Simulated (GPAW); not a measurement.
# Energy-loss spectra of MgO (Periclase) at finite momentum

What would EELS show for MgO (Periclase) at finite q? The cell comes from an older database entry, whose edges can differ from later determinations, mostly by under a per cent.

Program: GPAW 26.7.0. Level of theory: DFT, LDA, plane-wave PAW (GPAW data sets), scalar-relativistic, RPA, finite momentum transfer. Results are calculated unless marked as measured.

The database entry behind the starting cell differs from later determinations by our own check (about 0.1 % long), so it need not match the best structure at ambient conditions.

### Step 1. The structure

The structure is cubic, space group Fm-3m (No. 225). Conventional cell: a = 4.217 Å, b = 4.217 Å, c = 4.217 Å, α = 90.00°, β = 90.00°, γ = 90.00°. Mg has 6 O at 2.11 Å nearest. Nearest to O lie 6 Mg at 2.11 Å. Farther neighbours and most contacts between anions are not listed.

Coordinates:

```cif
data_structure
_symmetry_space_group_name_H-M 'Fm-3m'
_symmetry_Int_Tables_number 225
_cell_length_a 4.2170
_cell_length_b 4.2170
_cell_length_c 4.2170
_cell_angle_alpha 90.000
_cell_angle_beta 90.000
_cell_angle_gamma 90.000
_cell_volume 74.99
loop_
_atom_site_label
_atom_site_type_symbol
_atom_site_symmetry_multiplicity
_atom_site_Wyckoff_symbol
_atom_site_fract_x
_atom_site_fract_y
_atom_site_fract_z
_atom_site_occupancy
Mg1 Mg 4 a 0.00000 0.00000 0.00000 1
O1 O 4 b 0.50000 0.00000 0.00000 1
```

### Step 2. Bands for the response

The response needs many more empty bands than the density does.

This step: DFT, LDA, plane-wave PAW (GPAW data sets), scalar-relativistic, bands at fixed density (GPAW 26.7.0).

nscf.py

```python
from ase.dft.bandgap import bandgap
from gpaw import GPAW, FermiDirac

calc = GPAW('gs.gpw').fixed_density(kpts={'size': (14, 14, 14), 'gamma': True}, nbands=31, convergence={'bands': 25},
                                    occupations=FermiDirac(0.001), txt='nscf.txt')
print('gap (eV)', bandgap(calc, output=None)[0])
print('direct gap (eV)', bandgap(calc, direct=True, output=None)[0])
print('top band over the Fermi level (eV)', min(calc.get_eigenvalues(kpt=k)[24] for k in range(len(calc.get_ibz_k_points()))) - calc.get_fermi_level())
calc.write('full.gpw', mode='all')
```

The run is started by

```
OMP_NUM_THREADS=1 python nscf.py
```

Numbers of over 12 decimals in the logs are rounded to 6 here.

Log:

```text
Diagonalizing LCAO Hamiltonian
Converting LCAO to pw mode
convergence criteria:
- Maximum integral of absolute [eigenst]ate change: 4e-08 eV^2 / valence electron
maximum number of iterations: 150

SCF iterations
|iter     |      energy | eigst |  dens |
|iter:   1||             | +3.16 |       |
|iter:   2||             | +1.36 |       |
|iter:   3||             | -0.86 |       |
|iter:   4||             | -2.62 |       |
|iter:   5||             | -4.47 |       |
|iter:   6||             | -6.03 |       |
|iter:   7||             | -7.30 |       |
|iter:   8||             | -8.13c|       |
SCF steps: 8
  __  _  _
 | _ |_)|_||  |
 |__||  | ||/\| - 26.7.0

Versions:
  Python: 3.12.14
  ASE:    3.29.0
  Numpy:  2.5.5
  Scipy:  1.18.1
  Libxc:  7.0.0

Input parameters:
  mode=PW(ecut=500.0),
  convergence={'bands': 25},
  gpts=array([16, 16, 16]),
  kpts=MonkhorstPack(size=(14, 14, 14), gamma=True),
  maxiter=150,
  nbands=31,
  occupations=Occupations(name='fermi-dirac', width=0.001, fixmagmom=False),
  parallel={},
  xc=XC(name='LDA')

--- standard output ---
gap (eV) 4.652817
direct gap (eV) 4.652817
top band over the Fermi level (eV) 42.402817
```

The job ended after 21 s (1 thread of Arm Neoverse V2, shared host; peak memory 0.16 GiB).

Numbers from this step:

```
gap on the k-mesh      : 4.653 eV
direct gap on the mesh : 4.653 eV
```

### Step 3. Loss at finite momentum

The inverse dielectric function at finite momentum is what electrons and inelastic X-rays measure.

This step: DFT, LDA, plane-wave PAW (GPAW data sets), scalar-relativistic, RPA, finite momentum transfer (GPAW 26.7.0).

eels.py

```python
import numpy as np
from gpaw.response.df import DielectricFunction

df = DielectricFunction('full.gpw', frequencies={'type': 'nonlinear', 'domega0': 0.03, 'omega2': 8},
                        ecut=50,
                        eta=0.15,
                        nbands=25,
                        txt='df.txt')
for i, q_c in enumerate([[0.0714285714, 0.0000000000, 0.0000000000], [0.1428571429, 0.0000000000, 0.0000000000], [0.2142857143, 0.0000000000, 0.0000000000], [0.2857142857, 0.0000000000, 0.0000000000], [0.3571428571, 0.0000000000, 0.0000000000], [0.4285714286, 0.0000000000, 0.0000000000]]):
    df.get_eels_spectrum(xc='RPA', q_c=np.array(q_c), filename=f'eels_{i}.csv')
```

The run is started by

```
OMP_NUM_THREADS=1 python eels.py
```

Log:

```text
Using integrator: PointIntegrator
NonLinearFrequencyDescriptor(from 0.000 to 125.621 eV, 559 points)
Nonperiodic BCs:  [False False False]
Using integrator: PointIntegrator
NonLinearFrequencyDescriptor(from 0.000 to 125.621 eV, 559 points)
Nonperiodic BCs:  [False False False]

Calculating chi0 body with:
    Ground state adapter containing:
    Number of spins: 1
    Number of kpoints: 2744
    Number of irreducible kpoints: 104
    Number of completely occupied states: 8
    Number of partially occupied states: 8

    Linear response parametrization:
    q_c: [0.0714285714, 0.0, 0.0]
    Number of frequency points: 559
    Planewave cutoff: 50.0
    Number of bands: 25
    Number of planewaves: 15
    Broadening (eta): 0.15

Integrating chi0 body.

Symmetries of q_c:
    Direct symmetries (Uq -> q): 6
    Indirect symmetries (TUq -> q): 0
In total 6 allowed symmetries.

560 groups of equivalent kpoints. 79.591837% reduction.

Integral kind: spectral function
```

The job ended after 34 s (1 thread; peak memory 0.2 GiB).

Numbers from this step:

```
centre of weight of the strongest loss peak in the window : 23.07 eV
```

The loss function −Im 1/ε(q,E) has structure finer than the step of the table below, so its rows give means over 1 eV, whole bins alone (the curve runs from 0 to 36 eV). Peaks (eV: height): q = 0.18 Å⁻¹ 19.9: 1.34, 23.7: 1.94, 31.3: 0.608; q = 0.37 Å⁻¹ 22.9: 1.84; q = 0.55 Å⁻¹ 23.4: 1.66; q = 0.74 Å⁻¹ 15.1: 0.528, 23.4: 1.48; q = 0.92 Å⁻¹ 15.2: 0.558, 23.7: 1.38, 33.4: 0.586.

The momentum lies along (-0.58, 0.58, 0.58). The loss function −Im 1/ε(q,E) by energy loss; means over each step:

```tsv
energy loss (eV)	q = 0.18 Å⁻¹	q = 0.37 Å⁻¹	q = 0.55 Å⁻¹	q = 0.74 Å⁻¹	q = 0.92 Å⁻¹	q = 1.11 Å⁻¹
1	6.6e-4	6.0e-4	5.3e-4	4.6e-4	3.9e-4	3.3e-4
2	0.00141	0.00128	0.00111	9.5e-4	8.0e-4	6.7e-4
3	0.00244	0.00214	0.00182	0.00153	0.00126	0.00105
4	0.00461	0.00360	0.00284	0.00228	0.00183	0.00150
5	0.0258	0.0129	0.00606	0.00379	0.00270	0.00210
6	0.0570	0.0476	0.0246	0.00960	0.00509	0.00337
7	0.0738	0.0690	0.0591	0.0336	0.0113	0.00600
8	0.0905	0.0834	0.0768	0.0654	0.0366	0.0132
9	0.157	0.140	0.109	0.0894	0.0696	0.0417
10	0.174	0.178	0.173	0.146	0.103	0.0806
11	0.206	0.188	0.187	0.190	0.173	0.133
12	0.342	0.300	0.243	0.201	0.183	0.152
13	0.388	0.354	0.297	0.236	0.185	0.151
14	0.360	0.375	0.390	0.371	0.304	0.225
15	0.338	0.400	0.456	0.502	0.515	0.462
16	0.407	0.413	0.413	0.409	0.411	0.400
17	0.429	0.395	0.360	0.328	0.315	0.298
18	0.432	0.429	0.418	0.399	0.361	0.335
19	0.722	0.692	0.665	0.641	0.619	0.558
20	1.18	1.06	0.913	0.762	0.636	0.562
21	1.09	1.07	1.00	0.885	0.747	0.628
22	1.55	1.46	1.34	1.20	1.01	0.827
23	1.86	1.76	1.60	1.42	1.23	1.02
24	1.78	1.68	1.52	1.37	1.23	1.12
25	1.36	1.30	1.22	1.10	0.956	0.885
26	0.925	0.948	0.948	0.891	0.793	0.751
27	0.632	0.665	0.701	0.721	0.699	0.661
28	0.534	0.536	0.547	0.555	0.542	0.493
29	0.375	0.398	0.417	0.426	0.447	0.440
30	0.416	0.434	0.446	0.455	0.463	0.495
31	0.564	0.541	0.525	0.517	0.514	0.569
32	0.549	0.521	0.499	0.494	0.507	0.588
33	0.444	0.482	0.510	0.524	0.548	0.610
34	0.409	0.425	0.468	0.520	0.555	0.572
35	0.324	0.369	0.418	0.468	0.538	0.597
```

### Step 4. Results

| Property | Result |
| --- | --- |
| centre of weight of the strongest loss peak in the window (loss at finite momentum, q = 0.18 per Å) | 23.1 eV |

At q = 0.18 Å⁻¹ the loss function has distinct maxima near 13.0 eV, 19.9 eV, 23.7 eV and 31.3 eV. Loss at finite momentum: the centre of weight of the main loss peak, taken over the points above half height, moves from 23.1 eV at q = 0.18 Å⁻¹ to 23.5 eV at 0.92 Å⁻¹. Heights and fine structure depend on the k-mesh and the broadening typed. The window ends at 36 eV, and stronger loss can lie above it. Excitons are missing, and the LDA gap sets the onset of loss too low as a rule.

[Machine, clock and banner lines and Python warnings are left out of the logs.]

[Logs are printed without paths, hosts, clocks, repeated set-up lines and the standing remarks that a program may print on its own settings, such as how far it seeks lower states.]

[Hosts, paths, dates, database ids (printed as entryN), source tags and the programs' standing remarks are cut or masked in the printed files.]
